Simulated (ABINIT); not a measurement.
# A GW chain in ABINIT: MgO (P6_3mc), part 2 of 3

Aim: the G0W0 gap of MgO (P6_3mc) on LDA, step by step.

ABINIT 10.8.3; LDA and many-body steps on it, plane waves. Known limits of the many-body steps: not at the basis limit; coarse k mesh.

So far. Step 2 (Ground state): The gap is direct, at Γ.

### 3. Bands along the symmetry lines

Level of this step: DFT, LDA, plane waves, norm-conserving pseudopotentials (ABINIT).

The cheap functional maps the bands first; the places of the edges decide which points the dearer methods must see.

run.abi reads:

```
acell 3*1.0 Angstrom
rprim 
  3.307786986490 0.000000000027 0.000000000000
  -1.653893493269 2.864627560595 0.000000000000
  0.000000000000 0.000000000000 4.982881670000
ntypat 2
znucl 12 8
natom 4
typat 1 1 2 2
xred 
  0.333333333333 0.666666666667 0.002159740000
  0.666666666667 0.333333333333 0.502159740000
  0.333333333333 0.666666666667 0.402440260000
  0.666666666667 0.333333333333 0.902440260000
pp_dirpath "pseudos"
pseudos "Mg.upf, O.upf"
ecut 38
iscf -2
irdden 1
kptopt 0
nkpt 75
kpt 
  0.00000000 0.00000000 0.00000000
  0.06250000 0.00000000 0.00000000
  0.12500000 0.00000000 0.00000000
  0.18750000 0.00000000 0.00000000
  0.25000000 0.00000000 0.00000000
  0.31250000 0.00000000 0.00000000
  0.37500000 0.00000000 0.00000000
  0.43750000 0.00000000 0.00000000
  0.50000000 0.00000000 0.00000000
  0.47916667 0.04166667 0.00000000
  0.45833333 0.08333333 0.00000000
  0.43750000 0.12500000 0.00000000
  0.41666666 0.16666666 0.00000000
  0.39583333 0.20833333 0.00000000
  0.37500000 0.25000000 0.00000000
  0.35416666 0.29166666 0.00000000
  0.33333333 0.33333333 0.00000000
  0.29166666 0.29166666 0.00000000
  0.25000000 0.25000000 0.00000000
  0.20833333 0.20833333 0.00000000
  0.16666666 0.16666666 0.00000000
  0.12500000 0.12500000 0.00000000
  0.08333333 0.08333333 0.00000000
  0.04166667 0.04166667 0.00000000
  0.00000000 0.00000000 0.00000000
  0.00000000 0.00000000 0.06250000
  0.00000000 0.00000000 0.12500000
  0.00000000 0.00000000 0.18750000
  0.00000000 0.00000000 0.25000000
  0.00000000 0.00000000 0.31250000
  0.00000000 0.00000000 0.37500000
  0.00000000 0.00000000 0.43750000
  0.00000000 0.00000000 0.50000000
  0.06250000 0.00000000 0.50000000
  0.12500000 0.00000000 0.50000000
  0.18750000 0.00000000 0.50000000
  0.25000000 0.00000000 0.50000000
  0.31250000 0.00000000 0.50000000
  0.37500000 0.00000000 0.50000000
  0.43750000 0.00000000 0.50000000
  0.50000000 0.00000000 0.50000000
  0.47916667 0.04166667 0.50000000
  0.45833333 0.08333333 0.50000000
  0.43750000 0.12500000 0.50000000
  0.41666666 0.16666666 0.50000000
  0.39583333 0.20833333 0.50000000
  0.37500000 0.25000000 0.50000000
  0.35416666 0.29166666 0.50000000
  0.33333333 0.33333333 0.50000000
  0.29166666 0.29166666 0.50000000
  0.25000000 0.25000000 0.50000000
  0.20833333 0.20833333 0.50000000
  0.16666666 0.16666666 0.50000000
  0.12500000 0.12500000 0.50000000
  0.08333333 0.08333333 0.50000000
  0.04166667 0.04166667 0.50000000
  0.00000000 0.00000000 0.50000000
  0.50000000 0.00000000 0.50000000
  0.50000000 0.00000000 0.43750000
  0.50000000 0.00000000 0.37500000
  0.50000000 0.00000000 0.31250000
  0.50000000 0.00000000 0.25000000
  0.50000000 0.00000000 0.18750000
  0.50000000 0.00000000 0.12500000
  0.50000000 0.00000000 0.06250000
  0.50000000 -0.00000000 0.00000000
  0.33333333 0.33333333 0.50000000
  0.33333333 0.33333333 0.43750000
  0.33333333 0.33333333 0.37500000
  0.33333333 0.33333333 0.31250000
  0.33333333 0.33333333 0.25000000
  0.33333333 0.33333333 0.18750000
  0.33333333 0.33333333 0.12500000
  0.33333333 0.33333333 0.06250000
  0.33333333 0.33333333 0.00000000
istwfk *1
nband 27
nbdbuf 6
tolwfr 1e-07
nstep 50
prtwf 0
prtvol 0
indata_prefix "in"
outdata_prefix "out"
tmpdata_prefix "tmp"
```

Started as:

```sh
$ OMP_NUM_THREADS=1 mpirun -n 4 abinit run.abi > log
```

Numbers of over 12 decimals in the logs are rounded to 6 here.

The log of the run:

```text
.Version 10.8.3 of ABINIT. v10.8.2 released Aug 2026.

 Symmetries : space group P6_3 m c (#186); Bravais hP (primitive hexag.)
[... echo of the input left out ...]
== DATASET  1 ==================================================================
-   mpi_nproc: 4, omp_nthreads: 1 (-1 if OMP is not activated)

--- !DatasetInfo
iteration_state: {dtset: 1, }
dimensions: {natom: 4, nkpt: 75, mband: 27, nsppol: 1, nspinor: 1, nspden: 1, mpw: 3594, }
cutoff_energies: {ecut:  38.0, pawecutdg:  -1.0, }
electrons: {nelect:   3.20000000E+01, charge:   0.00000000E+00, occopt:   1.00000000E+00, tsmear:   1.00000000E-02, }

 Real(R)+Recip(G) space primitive vectors, cartesian coordinates (Bohr,Bohr^-1):
 R(1)=  6.2508115  0.0000000  0.0000000  G(1)=  0.1599792  0.0923641  0.0000000
 R(2)= -3.1254057  5.4133615  0.0000000  G(2)=  0.0000000  0.1847281  0.0000000
 R(3)=  0.0000000  0.0000000  9.4162817  G(3)=  0.0000000  0.0000000  0.1061990
 Unit cell volume ucvol=  3.1862722E+02 bohr^3
 Angles (23,13,12)=  9.00000000E+01  9.00000000E+01  1.20000000E+02 degrees

 getcut: wavevector=  0.0000  0.0000  0.0000  ngfft=  36  36  54
         ecut(hartree)=     38.000   => boxcut(ratio)=   2.06660

--- Pseudopotential description ------------------------------------------------
- Mg Generated using ONCVPSP code by D. R. Hamann
- 12.00000  10.00000  180309                  znucl, zion, pspdat
12 -1012 1 -1 1510                            pspcod,pspxc,lmax,lloc,mmax
     nproj     2     2     0
  pspatm : epsatm=    9.23542517
         --- l  ekb(1:nproj) -->
             0    2.239033   -0.828749
             1   -6.545315   -2.523783
 pspatm: atomic psp has been read  and splines computed

- O Generated using ONCVPSP code by D. R. Hamann
-  8.00000   6.00000  201201                  znucl, zion, pspdat
12 -1012 2 -1 926                             pspcod,pspxc,lmax,lloc,mmax
     nproj     2     2     1
  pspatm : epsatm=    6.27558587
         --- l  ekb(1:nproj) -->
             0    6.026028    0.816167
[...]
2   -1.033686
 pspatm: atomic psp has been read  and splines computed

--------------------------------------------------------------------------------

================================================================================
 prteigrs : about to open file out_EIG
 Non-SCF case, kpt    1 (  0.00000  0.00000  0.00000), residuals and eigenvalues=
  9.10E-08  7.87E-08  8.83E-09  3.23E-08  8.89E-09  5.60E-08  1.13E-08  3.69E-08
  7.84E-08  2.51E-08  1.11E-08  2.60E-08  4.35E-08  1.10E-08  4.75E-08  3.28E-08
  3.87E-08  3.53E-08  8.27E-08  1.74E-08  2.85E-08  5.73E-08  4.07E-08  6.02E-07
[...]
-2.5396E+00 -2.5394E+00 -1.3452E+00 -1.3434E+00 -1.3431E+00 -1.3431E+00
 -1.3427E+00 -1.3427E+00 -5.1235E-01 -4.8025E-01 -4.9235E-02  4.3958E-02
  4.3958E-02  5.6670E-02  5.6670E-02  7.3064E-02  1.9725E-01  3.7936E-01
[...]
Non-SCF case, kpt    3 (  0.12500  0.00000  0.00000), residuals and eigenvalues=
[...]
Non-SCF case, kpt   74 (  0.33333  0.33333  0.06250), residuals and eigenvalues=
[...]
Non-SCF case, kpt   75 (  0.33333  0.33333  0.00000), residuals and eigenvalues=
[...]
-4.8321E-05  2.4929E-02  2.7632E-02  2.7633E-02  3.7140E-01  3.7434E-01
  4.3915E-01  4.3915E-01  5.4861E-01  5.4861E-01  5.4944E-01  6.8507E-01
[...]
--- !ResultsGS
iteration_state: {dtset: 1, }
comment   : Summary of ground state results
lattice_vectors:
- [  6.2508115,   0.0000000,   0.0000000, ]
- [ -3.1254057,   5.4133615,   0.0000000, ]
- [  0.0000000,   0.0000000,   9.4162817, ]
lattice_lengths: [   6.25081,    6.25081,    9.41628, ]
lattice_angles: [ 90.000,  90.000, 120.000, ] # degrees, (23, 13, 12)
lattice_volume:   3.1862722E+02
convergence: {deltae:  0.000E+00, res2:  0.000E+00, residm:  9.971E-08, diffor:  0.000E+00, }
etotal    :  -1.51813250E+02
entropy   :   0.00000000E+00
fermie    :   7.30644150E-02
cartesian_stress_tensor: null
pressure_GPa: null
xred      :
- [  3.3333E-01,   6.6667E-01,   2.1597E-03, Mg]
- [  6.6667E-01,   3.3333E-01,   5.0216E-01, Mg]
- [  3.3333E-01,   6.6667E-01,   4.0244E-01,  O]
- [  6.6667E-01,   3.3333E-01,   9.0244E-01,  O]
cartesian_forces: null
force_length_stats: {min: null, max: null, mean: null, }

 Integrated electronic density in atomic spheres:
 ------------------------------------------------
 Atom  Sphere_radius  Integrated_density
[...]
================================================================================

 ----iterations are completed or convergence reached----

 Mean square residual over all n,k,spin=   39.725E-09; max=  99.706E-09
 reduced coordinates (array xred) for    4 atoms
[...]
cartesian coordinates (angstrom) at end:
    1     -1.6e-11     1.909752     0.010762
    2      1.653893     0.954876     2.502203
    3     -1.6e-11     1.909752     2.005312
    4      1.653893     0.954876     4.496753
 length scales=  1.889726125908  1.889726125908  1.889726125908 bohr
              =  1.000000000000  1.000000000000  1.000000000000 angstroms
 prteigrs : about to open file out_EIG
 Eigenvalues (hartree) for nkpt=  75  k points:
 kpt#   1, nband= 27, wtk=  1.00000, kpt=  0.0000  0.0000  0.0000 (reduced coord)
[...]
kpt#   2, nband= 27, wtk=  1.00000, kpt=  0.0625  0.0000  0.0000 (reduced coord)
[...]
kpt#   3, nband= 27, wtk=  1.00000, kpt=  0.1250  0.0000  0.0000 (reduced coord)
[...]
kpt#  74, nband= 27, wtk=  1.00000, kpt=  0.3333  0.3333  0.0625 (reduced coord)
[...]
0.68710    0.84129    0.90503
 kpt#  75, nband= 27, wtk=  1.00000, kpt=  0.3333  0.3333  0.0000 (reduced coord)
[...]
-0.47967   -0.47967   -0.03036   -0.00005   -0.00005    0.02493    0.02763    0.02763
   0.37140    0.37434    0.43915    0.43915    0.54861    0.54861    0.54944    0.68507
   0.68507    0.84708    0.90856

== END DATASET(S) ==============================================================
================================================================================

 -outvars: echo values of variables after computation  --------
            nband          27
             nkpt          75
          spgroup         186
 [... the other variables as echoed above ...]

 Calculation completed.
```

The job ended after 21 s (4 MPI ranks of Arm Neoverse V1, shared host; peak memory 0.36 GiB).

This step gave:

- gap: 3.379 eV
- k of the valence top: 0, 0, 0
- k of the conduction bottom: 0, 0, 0
- least direct gap: 3.379 eV

The gap is 3.379 eV, as in the run before at this level.

The electronic bands at the labelled points (eV, zero at the top of the highest filled band):

```csv
point,band 13,band 14,band 15,band 16,band 17,band 18,band 19,band 20
Γ,-0.79,-0.45,-0.45,0.00,3.38,8.33,10.16,13.87
halfway,-1.52,-1.10,-0.46,-0.25,5.46,9.14,9.85,11.00
M,-1.79,-1.33,-0.85,-0.52,7.60,7.93,9.06,10.56
halfway,-1.73,-1.58,-0.94,-0.87,7.87,8.16,9.25,10.51
K,-1.99,-1.31,-1.24,-1.24,8.12,8.20,9.96,9.96
halfway,-1.83,-1.08,-0.65,-0.33,5.95,9.01,10.24,10.51
Γ,-0.79,-0.45,-0.45,0.00,3.38,8.33,10.16,13.87
halfway,-0.74,-0.74,-0.50,-0.50,4.27,7.43,11.13,13.92
A,-0.62,-0.62,-0.62,-0.62,5.87,5.87,12.99,12.99
halfway,-0.82,-0.82,-0.79,-0.79,6.78,6.78,11.37,11.37
L,-0.95,-0.95,-0.73,-0.73,7.21,7.21,10.62,10.62
halfway,-1.56,-1.56,-0.48,-0.48,7.68,7.68,10.32,10.32
H,-2.15,-2.15,-0.39,-0.39,8.31,8.31,9.75,9.75
halfway,-1.09,-1.09,-0.65,-0.65,7.02,7.02,11.12,11.12
A,-0.62,-0.62,-0.62,-0.62,5.87,5.87,12.99,12.99
jump to L,-0.95,-0.95,-0.73,-0.73,7.21,7.21,10.62,10.62
halfway,-1.37,-1.22,-0.66,-0.59,7.30,7.50,9.98,10.64
M,-1.79,-1.33,-0.85,-0.52,7.60,7.93,9.06,10.56
jump to H,-2.15,-2.15,-0.39,-0.39,8.31,8.31,9.75,9.75
halfway,-2.43,-1.58,-0.73,-0.73,8.19,8.29,9.86,9.86
K,-1.99,-1.31,-1.24,-1.24,8.12,8.20,9.96,9.96
```

The electronic bands as a text plot (rows in eV, shown from -8.0 to 9.4 only):

```
    9.0 | +++++++++     +++++                               +
    8.3 |+    ++ +++++++     +++              +++            ++++
    7.6 |      ++++    +        +         ++++   ++     +++++
    6.8 |     +         +        +   +++++         ++   ++
    6.1 |    +           +        +++                +++
    5.4 |   +             +      +
    4.7 |  +
    3.9 | +                +++ ++
    3.2 |+                    +
    2.5 |
    1.8 |
    1.1 |
    0.3 |*                   **
   -0.4 |**********    ***************   **********************
   -1.1 |*************************   ********     ****  *****  **
   -1.8 |  ****************       ***        *****    **   **** *
   -2.6 |   *** **  *******      *   ***     *********   ********
   -3.3 |***   *****       ******       *****           *****
   -4.0 |
   -4.7 |
   -5.5 |
   -6.2 |
   -6.9 |
   -7.6 |
         Γ      M    K        Γ   A       L    H       A|L M|H  K
```

### 4. Empty states on the mesh, 3×3×2 mesh, 164 bands

The sums over transitions need many empty states on a uniform mesh; this step solves for them.

run.abi reads:

```
acell 3*1.0 Angstrom
rprim 
  3.307786986490 0.000000000027 0.000000000000
  -1.653893493269 2.864627560595 0.000000000000
  0.000000000000 0.000000000000 4.982881670000
ntypat 2
znucl 12 8
natom 4
typat 1 1 2 2
xred 
  0.333333333333 0.666666666667 0.002159740000
  0.666666666667 0.333333333333 0.502159740000
  0.333333333333 0.666666666667 0.402440260000
  0.666666666667 0.333333333333 0.902440260000
pp_dirpath "pseudos"
pseudos "Mg.upf, O.upf"
ecut 38
ngkpt 3 3 2
nshiftk 1
shiftk 0 0 0
kptopt 1
chksymbreak 0
irdden 1
istwfk *1
nband 164
prtvol 0
optdriver 6
gwr_task "HDIAGO"
paral_kgb 0
occopt 1
indata_prefix "in"
outdata_prefix "out"
tmpdata_prefix "tmp"
```

The log of the run:

```text
[banner, memory and clock lines left out]
.Version 10.8.3 of ABINIT. v10.8.2 released Aug 2026.

 Symmetries : space group P6_3 m c (#186); Bravais hP (primitive hexag.)
[... echo of the input left out ...]
== DATASET  1 ==================================================================
-   mpi_nproc: 4, omp_nthreads: 1 (-1 if OMP is not activated)

--- !DatasetInfo
iteration_state: {dtset: 1, }
dimensions: {natom: 4, nkpt: 6, mband: 164, nsppol: 1, nspinor: 1, nspden: 1, mpw: 3588, }
cutoff_energies: {ecut:  38.0, pawecutdg:  -1.0, }
electrons: {nelect:   3.20000000E+01, charge:   0.00000000E+00, occopt:   1.00000000E+00, tsmear:   1.00000000E-02, }

.Using double precision arithmetic; gwpc =  8

- Reading GS density from: in_DEN

--- Pseudopotential description ------------------------------------------------
- Mg Generated using ONCVPSP code by D. R. Hamann
- 12.00000  10.00000  180309                  znucl, zion, pspdat
12 -1012 1 -1 1510                            pspcod,pspxc,lmax,lloc,mmax
     nproj     2     2     0
  pspatm : epsatm=    9.23542517
         --- l  ekb(1:nproj) -->
             0    2.239033   -0.828749
             1   -6.545315   -2.523783
 pspatm: atomic psp has been read  and splines computed

- O Generated using ONCVPSP code by D. R. Hamann
-  8.00000   6.00000  201201                  znucl, zion, pspdat
12 -1012 2 -1 926                             pspcod,pspxc,lmax,lloc,mmax
     nproj     2     2     1
  pspatm : epsatm=    6.27558587
         --- l  ekb(1:nproj) -->
             0    6.026028    0.816167
             1   -4.798959   -1.172522
             2   -1.033686
 pspatm: atomic psp has been read  and splines computed

   9.92704707E+02                                ecore*ucvol(ha*bohr**3)

 Total charge density [el/Bohr^3]
)     Maximum=    3.3707E+00  at reduced coord.    0.7222    0.3889    0.5185
)     Minimum=    3.4395E-03  at reduced coord.    0.0000    0.0000    0.1667
   Integrated=    3.2000E+01

 === KS gaps after direct diagonalization ===
 Direct band gap semiconductor
 Fundamental gap:     3.379 (eV)
   VBM:     1.988 (eV) at k: [ 0.0000E+00,  0.0000E+00,  0.0000E+00]
   CBM:     5.367 (eV) at k: [ 0.0000E+00,  0.0000E+00,  0.0000E+00]
 Direct gap:         3.379 (eV) at k: [ 0.0000E+00,  0.0000E+00,  0.0000E+00]

== END DATASET(S) ==============================================================

 -outvars: echo values of variables after computation  --------
           etotal      0.0000000000E+00
            nband         164
             nkpt           6
          spgroup         186
 [... the other variables as echoed above ...]

 Calculation completed.
```

Wall time 64 s (4 MPI ranks); peak memory 3 GiB.

This step gave:

```yaml
gap: 3.379 eV
k_of_the_valence_top: 0, 0, 0
k_of_the_conduction_bottom: 0, 0, 0
least_direct_gap: 3.379 eV
k_points_computed: 6
lowest_point_of_the_top_converged_band_above_the_valence_top: 109.8416 eV
```

On this mesh the gap is 3.379 eV.

### 5. Screening, 3×3×2 mesh, 156 bands, screening to 225.9 eV

The RPA dielectric matrix is built and inverted for each q.

This step: RPA screening on LDA, plane waves, norm-conserving pseudopotentials.

Changes to run.abi since step 4:

```diff
@@ -22,10 +22,11 @@
 chksymbreak 0
-irdden 1
 istwfk *1
-nband 164
-prtvol 0
-optdriver 6
-gwr_task "HDIAGO"
-paral_kgb 0
 occopt 1
+irdwfk 1
+optdriver 3
+nband 156
+ecuteps 8.3
+inclvkb 2
+awtr 1
+symchi 1
 indata_prefix "in"
```

The log of the run:

```text
.Version 10.8.3 of ABINIT. v10.8.2 released Aug 2026.

 Symmetries : space group P6_3 m c (#186); Bravais hP (primitive hexag.)
[... echo of the input left out ...]
== DATASET  1 ==================================================================
-   mpi_nproc: 4, omp_nthreads: 1 (-1 if OMP is not activated)

--- !DatasetInfo
iteration_state: {dtset: 1, }
dimensions: {natom: 4, nkpt: 6, mband: 156, nsppol: 1, nspinor: 1, nspden: 1, mpw: 3588, }
cutoff_energies: {ecut:  38.0, pawecutdg:  -1.0, }
electrons: {nelect:   3.20000000E+01, charge:   0.00000000E+00, occopt:   1.00000000E+00, tsmear:   1.00000000E-02, }

 SCREENING: Calculation of the susceptibility and dielectric matrices

 Based on a program developped by R.W. Godby, V. Olevano, G. Onida, and L. Reining.
 Incorporated in ABINIT by V. Olevano, G.-M. Rignanese, and M. Torrent.
.Using double precision arithmetic ; gwpc =  8

[... cell and pseudopotentials left out ...]
--------------------------------------------------------------------------------

 ==== K-mesh for the wavefunctions ====
 Number of points in the irreducible wedge :     6
[... list of points left out ...]
 Together with 12 symmetry operations and time-reversal symmetry
 yields    18 points in the full Brillouin Zone.

 ==== Q-mesh for the screening function ====
 Number of points in the irreducible wedge :     6
[... list of points left out ...]
 Together with 12 symmetry operations and time-reversal symmetry
 yields    18 points in the full Brillouin Zone.

 setmesh: FFT mesh size selected  =    24x   24x   40
          total number of points  =        23040

 vcoul_init : cutoff-mode = AUXILIARY_FUNCTION
 q-points for optical limit:   1
     1)      0.000010    0.000020    0.000030

- screening: taking advantage of time-reversal symmetry
- Maximum band index for partially occupied states nbvw = 16
- Remaining bands to be divided among processors   nbcw = 140
- Number of bands treated by each node ~35

 Number of electrons calculated from density =   32.0000; Expected =   32.0000
 average of density, n =  0.100431
 r_s =    1.3346
 omega_plasma =   30.5696 [eV]

 calculating chi0 at frequencies [eV] :
  1    0.000000E+00    0.000000E+00
  2    0.000000E+00    3.056956E+01

--------------------------------------------------------------------------------
  q-point number  1        q = ( 0.000000, 0.000000, 0.000000) [r.l.u.]
--------------------------------------------------------------------------------
[... chi0 elements left out ...]
 For q-point:  0.000010 0.000020 0.000030
  dielectric constant =   3.1609
  dielectric constant without local fields =   3.4173

  Average fulfillment of the sum rule on Im[epsilon] for q-point    1 :     65.87  [%]
[... wings left out ...]
  q-point number  2        q = ( 0.333333, 0.000000, 0.000000) [r.l.u.]
--------------------------------------------------------------------------------
[... chi0 elements left out ...]
  Average fulfillment of the sum rule on Im[epsilon] for q-point    2 :     70.59  [%]

 [... 4 further q-points ...]
```

Wall time 27 s (4 MPI ranks); peak memory 0.78 GiB; 1.8 min of CPU time.

Numbers from this step:

| Quantity | Value |
| --- | --- |
| ε∞ with local fields, on this mesh, along the program's q direction | 3.161 |
| the same without local fields | 3.417 |
| plasma frequency | 30.57 eV |
| plane waves in the screening matrix | 367 |

Local fields lower ε∞ by 8 %. On a Γ-centred mesh this coarse the value itself is usually too large, while a short band sum pulls it down.

(Continued in part 3 of 3.)

[Paths, hosts, dates, memory and timing lines, banners, echoed tables and standing remarks are left out of the program output.]

[Logs are printed without paths, hosts, clocks, repeated set-up lines and the standing remarks that a program may print on its own settings, such as how far it seeks lower states.]

[Runs of the session that timed out or met a known fault of the program may be left out.]

[Hosts, paths, dates, database ids (printed as entryN), source tags and the programs' standing remarks are cut or masked in the printed files.]

[G0W0 gaps are taken among the corrected bands and points alone; a level outside them can change the order at an edge.]

[Where the unnamed code stands beside ABINIT at settings called matched, ABINIT's density can come from a denser mesh and the files from another edition; pairs whose starting gaps differed by over 0.03 eV were left out, so agreement reads better than it is.]
